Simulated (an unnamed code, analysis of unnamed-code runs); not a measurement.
# AlN (F-43m): N_i (4-fold void), q = −1

One charge state (−1) of a self-interstitial in AlN (F-43m), run in a cell of 54 host atoms with 1 N put in.

Main program and level: unnamed code; plane-wave PAW DFT, PBE; relaxation and single points of a defect supercell at fixed charge in a uniform background.

### Step 1. The starting structure

The cell holds 55 atoms: 27 Al and 28 N. Its edges and angles: a = 9.339 Å, b = 9.339 Å, c = 9.339 Å, α = 60.0°, β = 60.0°, γ = 60.0°. It derives from AlN (space group F-43m). Nearest the centre at fractional (0.250, 0.917, 0.250): N55 at 0.00 Å, Al21 at 1.91 Å, Al3 at 1.91 Å, Al19 at 1.91 Å, Al33 at 1.91 Å, N20 at 2.20 Å, N4 at 2.20 Å, N2 at 2.20 Å. The cell carries charge −1.

Structure file:

```xyz
55
Lattice="0.0000 6.6037 6.6037 6.6037 0.0000 6.6037 6.6037 6.6037 0.0000" Properties=species:S:1:pos:R:3 pbc="T T T"
Al    0.0000    0.0000    0.0000
N     1.1006    1.1006    1.1006
Al    2.2012    2.2012    0.0000
N     3.3019    3.3019    1.1006
Al    4.4025    4.4025    0.0000
N     5.5031    5.5031    1.1006
Al    2.2012    0.0000    2.2012
N     3.3019    1.1006    3.3019
Al    4.4025    2.2012    2.2012
N     5.5031    3.3019    3.3019
Al    6.6037    4.4025    2.2012
N     7.7044    5.5031    3.3019
Al    4.4025    0.0000    4.4025
N     5.5031    1.1006    5.5031
Al    6.6037    2.2012    4.4025
N     7.7044    3.3019    5.5031
Al    8.8050    4.4025    4.4025
N     9.9056    5.5031    5.5031
Al    0.0000    2.2012    2.2012
N     1.1006    3.3019    3.3019
Al    2.2012    4.4025    2.2012
N     3.3019    5.5031    3.3019
Al    4.4025    6.6037    2.2012
N     5.5031    7.7044    3.3019
Al    2.2012    2.2012    4.4025
N     3.3019    3.3019    5.5031
Al    4.4025    4.4025    4.4025
N     5.5031    5.5031    5.5031
Al    6.6037    6.6037    4.4025
N     7.7044    7.7044    5.5031
Al    4.4025    2.2012    6.6037
N     5.5031    3.3019    7.7044
Al    6.6037    4.4025    6.6037
N     7.7044    5.5031    7.7044
Al    8.8050    6.6037    6.6037
N     9.9056    7.7044    7.7044
Al    0.0000    4.4025    4.4025
N     1.1006    5.5031    5.5031
Al    2.2012    6.6037    4.4025
N     3.3019    7.7044    5.5031
Al    4.4025    8.8050    4.4025
N     5.5031    9.9056    5.5031
Al    2.2012    4.4025    6.6037
N     3.3019    5.5031    7.7044
Al    4.4025    6.6037    6.6037
N     5.5031    7.7044    7.7044
Al    6.6037    8.8050    6.6037
N     7.7044    9.9056    7.7044
Al    4.4025    4.4025    8.8050
N     5.5031    5.5031    9.9056
Al    6.6037    6.6037    8.8050
N     7.7044    7.7044    9.9056
Al    8.8050    8.8050    8.8050
N     9.9056    9.9056    9.9056
N     7.7044    3.3019    7.7044
```

The host's dielectric constants go in as inputs: 4.64 for the electrons alone, 8.51 with the ions, computed on the host (DFPT, PBEsol, on the r2SCAN cell), and a cell off the functional's own equilibrium shifts the ionic part.

The cell's shortest repeat is 9.3 Å.

The run is spin-polarised, with the moment locked to 2 μB.

### Step 2. Relaxing the atoms, PBE

Each atom starts 0.05 Å or so off its site in a random direction: a symmetric start keeps its symmetry, and would miss off-centre moves and Jahn–Teller distortions. Forces are taken at the zone centre alone. The cell holds 1 electron more than the neutral one, with a uniform background that keeps it neutral on the whole. The moment is locked at 2 μB to get this spin state; other moments, where tried, are runs of their own.

Contents of qm1_M2.relax_smeared/input.yaml:

```yaml
crystal:
  lattice:
    - [0.0, 2.20124979, 2.20124979]
    - [2.20124979, 0.0, 2.20124979]
    - [2.20124979, 2.20124979, 0.0]
  atoms:
    - { symbol: Al, position: [0.0, 0.0, 0.0] }
    - { symbol: "N", position: [0.25, 0.25, 0.25] }
  supercell: [3, 3, 3]
  defects: [{ interstitial: { symbol: "N", position: [0.25, 0.916667, 0.25] } }]
total_charge: -1
basis:
  ecutwfc: 420
  xc_grid: 2
hamiltonian:
  xc: pbe
  pseudopotentials: { kind: paw, paw: { folder: soft_1 } }
kpoints:
  mp_grid: { grid: [1, 1, 1] }
magnetization:
  spin_polarized: true
  initial_magnetization: 2
  spin_locking: { lock_magnetization: hard }
scf:
  occupations: { method: fermi_dirac, width: 0.01 }
  max_iter: 80
output:
  forces: true
  charged_corrections: { epsilon: 4.64, static_epsilon: 8.51 }
relax:
  f_tol: 0.01
  max_steps: 80
  random_displacement: { amplitude: 0.05, seed: 5402 }
checkpoint:
  write: "../qm1_M2.relax_smeared.run"
  compress: false
  write_wavefunctions: true
  write_every: 100000
```

Run with:

```
dft run input.yaml --threads 4 --pin off --max-ram 7536MiB --backend cpu --events-out ev --progress --plain --runs-dir out
```

Numbers of over 12 decimals in the logs are rounded to 6 here.

The program printed:

```text
[... repeated set-up lines and file paths are left out, and long positions are rounded to six places ...]
Engine: dft, aarch64-unknown-linux-gnu
Pseudopotentials: kind: paw
Pseudopotential: Al, paw, valence charge 3, recommended cutoff 420 eV (normal), soft_1/Al.paw
Pseudopotential: N, paw, valence charge 5, recommended cutoff 420 eV (normal), soft_1/N.paw
Functional definition: PBE
  parameter kappa = 0.804
  parameter beta = 0.066725
  exchange = pbe_x(kappa = kappa, mu = beta*pi^2/3)
  correlation = pbe_c(beta = beta)
Crystal: 55 atoms, lattice volume = 575.972 Å³
Basis set: ecut = 420 eV, 11191 PW (Γ), exchange–correlation on 128×128×128 points (8 copies of the dense FFT grid, shifted against one another)
Bands: 167, of which v1, the nominal top of the filled ones, is band 111 counted from 1 (110 counted from 0)
Symmetry: 1 space group operations
k-points: 1
Non-local potential: Al, projectors of the file, l = 0: 2, l = 1: 2, l = 2: 1
Non-local potential: N, projectors of the file, l = 0: 2, l = 1: 2, l = 2: 1
PAW form: soft (Blöchl's): semilocal exchange-correlation on the pseudo side does not see the compensation charge
PAW one-centre angular grid: Al, 110 points (default); XC on 64 Gauss nodes
PAW one-centre angular grid: N, 110 points (default); XC on 64 Gauss nodes
Initial density: superposition of atomic densities (chi_scale 0.1, normalization cell, long waves kept (reshape's long-wave potential 0.16 eV rms))
Starting moments: Σ|m| = 2 μB on 55 of 55 sites
Initial wavefunctions: pseudopotential atomic-orbital guess
Functional: x = pbe(κ = 0.804, μ = 0.219515), c = pbe(β = 0.066725)
SCF iter   1: F=—  HF=-25351.998156 eV  |F-HF|=—  |Δ(HF+E_count)|=         —  Δρ=6.94e-2 (↑6.94e-2 ↓6.80e-2)  dr2=1.28e2  dr2_m=1.03e0  M=2.000 μB ∫|m|=2.020 μB  β_m=0.30  ethr=3.10e-3  ⟨swp⟩=6.0  Hψ=1468  notcnv=0  defer=56
preconditioner: auto → Resta (q_TF=auto, 2.327 Å⁻¹)  ε∞=3.7  [insulator: Δε(μ)=0.165 eV  Ē_g=13.935 eV  σ=0.010 eV  W_gap=1.00  n_scr=112 (ndim 8)  ℏωp=23.1 eV  f_vac=0.000  D(μ)=0.05/eV (n_scr^D=0)  ε∞_Penn≈3.7]
spin=Collinear: Resta preconditioning applied to the charge; magnetization (m = ρ↑ − ρ↓) channel mixes plain (no charge-response kernel on spin).
SCF iter   2: F=—  HF=-25322.924976 eV  |F-HF|=—  |Δ(HF+E_count)|=    2.91e1  Δρ=3.45e-2 (↑3.45e-2 ↓3.40e-2)  dr2=3.11e1  dr2_m=4.71e-1  M=2.000 μB ∫|m|=2.017 μB  β_m=0.43  ethr=3.10e-3  ⟨swp⟩=3.0  Hψ=638  notcnv=0  defer=96
SCF iter   3: F=—  HF=-25314.777377 eV  |F-HF|=—  |Δ(HF+E_count)|=    8.15e0  Δρ=1.46e-2 (↑1.41e-2 ↓1.46e-2)  dr2=2.56e0  dr2_m=7.71e-2  M=2.000 μB ∫|m|=2.053 μB  β_m=0.69  ethr=3.10e-3  ⟨swp⟩=3.0  Hψ=490  notcnv=0  defer=96
SCF iter   4: F=—  HF=-25314.648109 eV  |F-HF|=—  |Δ(HF+E_count)|=   1.29e-1  Δρ=4.99e-3 (↑3.63e-3 ↓4.99e-3)  dr2=4.27e-1  dr2_m=1.50e-2  M=2.000 μB ∫|m|=2.097 μB  β_m=0.55  ethr=1.15e-3  ⟨swp⟩=2.0  Hψ=515  notcnv=0  defer=96
SCF iter   5: F=—  HF=-25314.586578 eV  |F-HF|=—  |Δ(HF+E_count)|=   6.15e-2  Δρ=1.04e-3 (↑1.04e-3 ↓9.98e-4)  dr2=1.64e-2  dr2_m=4.79e-4  M=2.000 μB ∫|m|=2.100 μB  β_m=0.78  ethr=1.92e-4  ⟨swp⟩=2.5  Hψ=451  notcnv=0  defer=96
SCF iter   6: F=—  HF=-25314.597375 eV  |F-HF|=—  |Δ(HF+E_count)|=   1.08e-2  Δρ=8.04e-4 (↑4.15e-4 ↓8.04e-4)  dr2=6.98e-3  dr2_m=4.98e-4  M=2.000 μB ∫|m|=2.102 μB  β_m=0.77  ethr=7.39e-6  ⟨swp⟩=2.5  Hψ=579  notcnv=0  defer=96
SCF iter   7: F=—  HF=-25314.597921 eV  |F-HF|=—  |Δ(HF+E_count)|=   5.46e-4  Δρ=3.06e-4 (↑2.74e-4 ↓3.06e-4)  dr2=1.82e-3  dr2_m=3.09e-5  M=2.000 μB ∫|m|=2.103 μB  β_m=0.71  ethr=3.15e-6  ⟨swp⟩=2.0  Hψ=475  notcnv=0  defer=96
SCF iter   8: F=—  HF=-25314.598468 eV  |F-HF|=—  |Δ(HF+E_count)|=   5.47e-4  Δρ=8.79e-5 (↑8.79e-5 ↓8.56e-5)  dr2=1.66e-4  dr2_m=3.43e-6  M=2.000 μB ∫|m|=2.103 μB  β_m=0.81  ethr=8.20e-7  ⟨swp⟩=2.0  Hψ=408  notcnv=0  defer=96
SCF iter   9: F=—  HF=-25314.598515 eV  |F-HF|=—  |Δ(HF+E_count)|=   4.68e-5  Δρ=4.67e-5 (↑3.84e-5 ↓4.67e-5)  dr2=3.61e-5  dr2_m=1.34e-6  M=2.000 μB ∫|m|=2.103 μB  β_m=0.70  ethr=7.46e-8  ⟨swp⟩=2.0  Hψ=460  notcnv=0  defer=96
SCF iter  10: F=—  HF=-25314.598513 eV  |F-HF|=—  |Δ(HF+E_count)|=   1.92e-6  Δρ=2.52e-5 (↑5.11e-6 ↓2.52e-5)  dr2=2.81e-6  dr2_m=9.77e-7  M=2.000 μB ∫|m|=2.103 μB  β_m=0.85  ethr=1.62e-8  ⟨swp⟩=2.0  Hψ=433  notcnv=0  defer=96
SCF iter  11: F=—  HF=-25314.598514 eV  |F-HF|=—  |Δ(HF+E_count)|=   4.84e-7  Δρ=1.15e-5 (↑3.19e-6 ↓1.15e-5)  dr2=6.99e-7  dr2_m=1.88e-7  M=2.000 μB ∫|m|=2.103 μB  β_m=0.92  ethr=1.13e-9  ⟨swp⟩=3.0  Hψ=786  notcnv=0
SCF iter  12: F=-25314.598514 eV  HF=-25314.598514 eV  |F-HF|=2.62e-7  |Δ(HF+E_count)|=   1.04e-7  Δρ=6.17e-6 (↑3.26e-6 ↓6.17e-6)  dr2=3.54e-7  dr2_m=3.83e-8  M=2.000 μB ∫|m|=2.103 μB  ethr=3.15e-10  ⟨swp⟩=3.0  Hψ=759  notcnv=0
SCF 1 converged in 12 iterations: F = -25314.598514 eV  dr2 = 3.54e-7
  greatest PAW one-centre occupation: 0.857 electrons in one spin orbital (limit 2), on the N atom at site 54 (counted from 0), in its partial waves of l = 0
relax step   1: F+E_penalty+E_count = -25314.59851357 eV  Δ(F+E_penalty+E_count) = +0.000e0 eV  max|allowed force component| = 3.674e0 eV/Å  Δτ_max = 0.0000 Å  (12 SCF iters, dr2 threshold 2.50e-6 eV, accepted)
[... the SCF cycles and remarks between the steps are left out from here to the last step ...]
relax step   2: F+E_penalty+E_count = -25316.35781378 eV  Δ(F+E_penalty+E_count) = -1.759e0 eV  max|allowed force component| = 1.834e0 eV/Å  Δτ_max = 0.1101 Å  (7 SCF iters, dr2 threshold 1.00e-4 eV, accepted)
relax step   3: F+E_penalty+E_count = -25316.92468148 eV  Δ(F+E_penalty+E_count) = -5.669e-1 eV  max|allowed force component| = 1.424e0 eV/Å  Δτ_max = 0.2000 Å  (7 SCF iters, dr2 threshold 1.00e-4 eV, accepted)
relax step   4: F+E_penalty+E_count = -25317.06114012 eV  Δ(F+E_penalty+E_count) = -1.365e-1 eV  max|allowed force component| = 7.351e-1 eV/Å  Δτ_max = 0.2000 Å  (8 SCF iters, dr2 threshold 1.00e-4 eV, accepted)
relax step   5: F+E_penalty+E_count = -25316.75937833 eV  Δ(F+E_penalty+E_count) = +3.018e-1 eV  max|allowed force component| = 2.112e0 eV/Å  Δτ_max = 0.2000 Å  (6 SCF iters, dr2 threshold 1.00e-4 eV, rejected (line search))
relax step   6: F+E_penalty+E_count = -25317.19972870 eV  Δ(F+E_penalty+E_count) = -1.386e-1 eV  max|allowed force component| = 2.807e-1 eV/Å  Δτ_max = 0.0614 Å  (9 SCF iters, accepted)
relax step   7: F+E_penalty+E_count = -25317.20937826 eV  Δ(F+E_penalty+E_count) = -9.650e-3 eV  max|allowed force component| = 1.344e-1 eV/Å  Δτ_max = 0.0370 Å  (6 SCF iters, dr2 threshold 1.15e-5 eV, accepted)
relax step   8: F+E_penalty+E_count = -25317.21274972 eV  Δ(F+E_penalty+E_count) = -3.371e-3 eV  max|allowed force component| = 5.654e-2 eV/Å  Δτ_max = 0.0063 Å  (5 SCF iters, dr2 threshold 2.64e-6 eV, accepted)
relax step   9: F+E_penalty+E_count = -25317.21466456 eV  Δ(F+E_penalty+E_count) = -1.915e-3 eV  max|allowed force component| = 2.135e-2 eV/Å  Δτ_max = 0.0302 Å  (7 SCF iters, dr2 threshold 5.65e-7 eV, accepted)
relax step  10: F+E_penalty+E_count = -25317.21477068 eV  Δ(F+E_penalty+E_count) = -1.061e-4 eV  max|allowed force component| = 3.901e-2 eV/Å  Δτ_max = 0.0029 Å  (6 SCF iters, accepted)
relax step  11: F+E_penalty+E_count = -25317.21485393 eV  Δ(F+E_penalty+E_count) = -8.325e-5 eV  max|allowed force component| = 9.338e-3 eV/Å  Δτ_max = 0.0014 Å  (5 SCF iters, dr2 threshold 2.17e-7 eV, accepted)
iter 1 solved again at ethr=1.84e-11 eV; its pass at ethr=3.10e-3 eV (dr2=4.08e-8 eV) is discarded
SCF iter   1: F=—  HF=-25317.214854 eV  |F-HF|=—  |Δ(HF+E_count)|=         —  Δρ=1.49e-6 (↑1.05e-6 ↓1.49e-6)  dr2=4.08e-8  dr2_m=8.64e-10  M=2.000 μB ∫|m|=2.122 μB  β_m=0.30  ethr=1.84e-11  ⟨swp⟩=1.0  Hψ=934  notcnv=0  defer=96
SCF iter   2: F=-25317.214854 eV  HF=-25317.214854 eV  |F-HF|=2.27e-9  |Δ(HF+E_count)|=   6.66e-9  Δρ=5.80e-7 (↑4.21e-7 ↓5.80e-7)  dr2=5.92e-9  dr2_m=2.56e-10  M=2.000 μB ∫|m|=2.122 μB  ethr=1.84e-11  ⟨swp⟩=3.0  Hψ=575  notcnv=0
SCF 12 converged in 2 iterations: F = -25317.214854 eV  dr2 = 5.92e-9
relax step  12: F+E_penalty+E_count = -25317.21485395 eV  Δ(F+E_penalty+E_count) = -2.336e-8 eV  max|allowed force component| = 9.332e-3 eV/Å  Δτ_max = 0.0000 Å  (2 SCF iters, accepted)
NSCF: frozen V_eff on 1 k-points
the band table was solved once a step of the walk had ended and its energy, with any forces and stress, was formed, with the checks that follow a solve (1728 applications of the Hamiltonian). They found nothing against the state; [...]
SCF converged after 2 iterations
Magnetization: 2.0000 μB (112.0000 up, 110.0000 down)
Absolute magnetization: 2.1250 μB (∫|ρ↑−ρ↓|, with the PAW one-centre terms)
Spin contamination: 0.0055 ħ² per cell (⟨S²⟩ above its minimum at these occupations)
Per-site moments (μB) at R_I (Å): [(0.000319012, 0.751089), (-0.00267881, 0.751063), (0.00498284, 0.772071), [... 52 left out ...]
Free energy (F): -25317.214854 eV
Harris-Foulkes:  -25317.214854 eV  (|F-HF|=2.27e-9)
Internal energy: -25317.214854 eV  (E = F + TS)
E sigma→0 (E₀):  -25317.214854 eV
Fermi energy:    8.613961 (↑ 9.469141, ↓ 8.605738) eV
--- Per-component energies (eV) ---
  E_band       = 434.393339
  E_kinetic    = 4385.365969
  E_local      = -5956.415077  (includes V_loc(G=0)·N_el)
  E_nonlocal   = 1236.281325
  E_hartree    = 2207.388029
  E_xc         = -2741.142211
  E_vxc        = -2973.560796  (∫ρ·V_xc dr)
  E_paw        = -16271.674413  (= ΣΔE_a)
  E_vpaw       = -672.078274  (= ΣTr[D̂ρ^β])
  E_aug_tail   = 0.024245  (compensation charges beyond the density's cutoff)
  E_ewald      = -8177.042722
  E_smearing   = -0.000000  (= −TS)
  E_closure    = 0.000000  (closes the sum)
  E_deformation_potential = -17.003919  (in the stress; not in F)
  Σ components = -25317.214854   (vs F -25317.214854, Δ=0.00e0)
--- Forces (eV/Å), atoms counted from 1 ---
  atom   1  Al     0.00008384    -0.00044593     0.00147352
  atom   2  N      0.00013708    -0.00285836    -0.00112903
  atom   3  Al     0.00005223    -0.00143144    -0.00083027
  atom   4  N     -0.00030104     0.00088063     0.00028108
  [... 11 atoms left out ...]
  atom  16  N     -0.00022240     0.00213618     0.00066179
  [... 2 atoms left out ...]
  atom  19  Al     0.00083205    -0.00262893     0.00059247
  atom  20  N     -0.00005075     0.00125780    -0.00045251
  atom  21  Al    -0.00003850    -0.00023472     0.00068001
  [... 11 atoms left out ...]
  atom  33  Al     0.00160427    -0.00021370    -0.00067067
  atom  34  N      0.00015433    -0.00301361     0.00141390
  [... 20 atoms left out ...]
  atom  55  N      0.00024685     0.00933147     0.00057534
  max |Σ_I F_I| component: 1.12e-5 eV/Å
--- Charged-cell corrections in eV (Makov–Payne, q = -1.000 e, ε = 8.510) ---
  F (periodic)     = -25317.214854  (uncorrected; the corrections below are reported, never added to it)
  E_corr1          = +0.293696  (monopole, q²α_M/2εL)
  F Makov-Payne    = -25316.921158  (F + E_corr1; no measured alignment; for a localised charge, not one spread in a band: unchecked)
  no potential alignment in this run, which stands beside a crystal: run the host's input off dft write-host-input, and read the two finished runs by dft place-levels (neither reads a slab, a wire or a sheet, whose cell leaves a vacuum)
--- Band table (eV) ---
  k-point 0 ↑: bands = ["-8.3939", "-7.5373", "-6.6752", "-6.6748", [... 159 left out ...] "17.4998", "18.2070", "18.2073", "18.2861"]
  k-point 0 ↓: bands = ["-8.0774", "-7.1126", "-6.6211", "-6.6202", [... 159 left out ...] "17.5103", "18.2122", "18.2125", "18.2964"]
--- Relaxed structure (12 steps of the walk, 11 accepted, 0 SCFs on fresh bases) ---
  F+E_penalty+E_count = -25317.21485395 eV   max|allowed force component| = 9.332e-3 eV/Å
  atoms:
    - { symbol: Al, position: [-0.005128, 0.003484, -0.005429] }
    - { symbol: N, position: [0.064304, 0.102519, 0.063970] }
    - { symbol: Al, position: [0.005552, 0.003617, 0.320506] }
    - { symbol: N, position: [0.077240, 0.089539, 0.423934] }
    [... 11 atoms left out ...]
    - { symbol: N, position: [0.077223, 0.742568, 0.423942] }
    [... 2 atoms left out ...]
    - { symbol: Al, position: [0.320834, 0.003600, 0.005255] }
    - { symbol: N, position: [0.424244, 0.089545, 0.076929] }
    - { symbol: Al, position: [0.338285, -0.013904, 0.337976] }
    [... 11 atoms left out ...]
    - { symbol: Al, position: [0.338302, 0.670882, 0.337980] }
    - { symbol: N, position: [0.437203, 0.729573, 0.436904] }
    [... 20 atoms left out ...]
    - { symbol: N, position: [0.250698, 0.916050, 0.250420] }
```

Elapsed: 54 s, on 4 threads of Arm Neoverse V1, shared host; peak memory 0.89 GiB.

The steps of the relaxation:

```csv
step,energy less that of the first step (eV),largest force component (eV/Å)
1,0.0000,3.6737
2,-1.7593,1.8343
3,-2.3262,1.4243
4,-2.4626,0.7351
5,-2.1609,2.1115
6,-2.6012,0.2807
7,-2.6109,0.1344
8,-2.6142,0.0565
9,-2.6162,0.0213
10,-2.6163,0.0390
11,-2.6163,0.0093
12,-2.6163,0.0093
```

Relaxation step 5 was tried and not accepted.

The atoms that moved most (Å, from the sites as typed, ahead of the random displacement, the mean shift of all atoms taken out):

```csv
atom,dx,dy,dz,length
N34,0.000,0.261,0.000,0.261
N2,0.000,-0.261,0.000,0.261
Al21,-0.060,0.056,-0.060,0.101
Al3,-0.060,-0.056,0.060,0.101
Al33,0.060,0.056,0.060,0.101
Al19,0.060,-0.056,-0.060,0.101
N16,0.000,0.000,-0.090,0.090
N32,-0.090,0.000,0.000,0.090
```

The largest force component ends at 0.0093 eV/Å, within the tolerance of 0.01 eV/Å. The energy fell by 2.62 eV, counted from the randomly displaced start.

Neighbours of N55 at the end:

| atom | distance (Å) |
| --- | --- |
| Al3 | 1.872 |
| Al19 | 1.872 |
| Al33 | 1.872 |
| Al21 | 1.872 |
| N16 | 2.291 |
| N32 | 2.291 |
| N4 | 2.292 |
| N20 | 2.292 |

[end of part 1 of 2]

[Logs are printed without paths, hosts, clocks, repeated set-up lines and the standing remarks that a program may print on its own settings, such as how far it seeks lower states.]

[Hosts, paths, dates, database ids (printed as entryN), source tags and the programs' standing remarks are cut or masked in the printed files.]

[A defect's name tells the site on which it was built; relaxed atoms can leave that site.]

[For some hosts the program warned that the k-mesh of the response run may be too coarse for force constants and the static dielectric constant; such warnings are not shown here.]
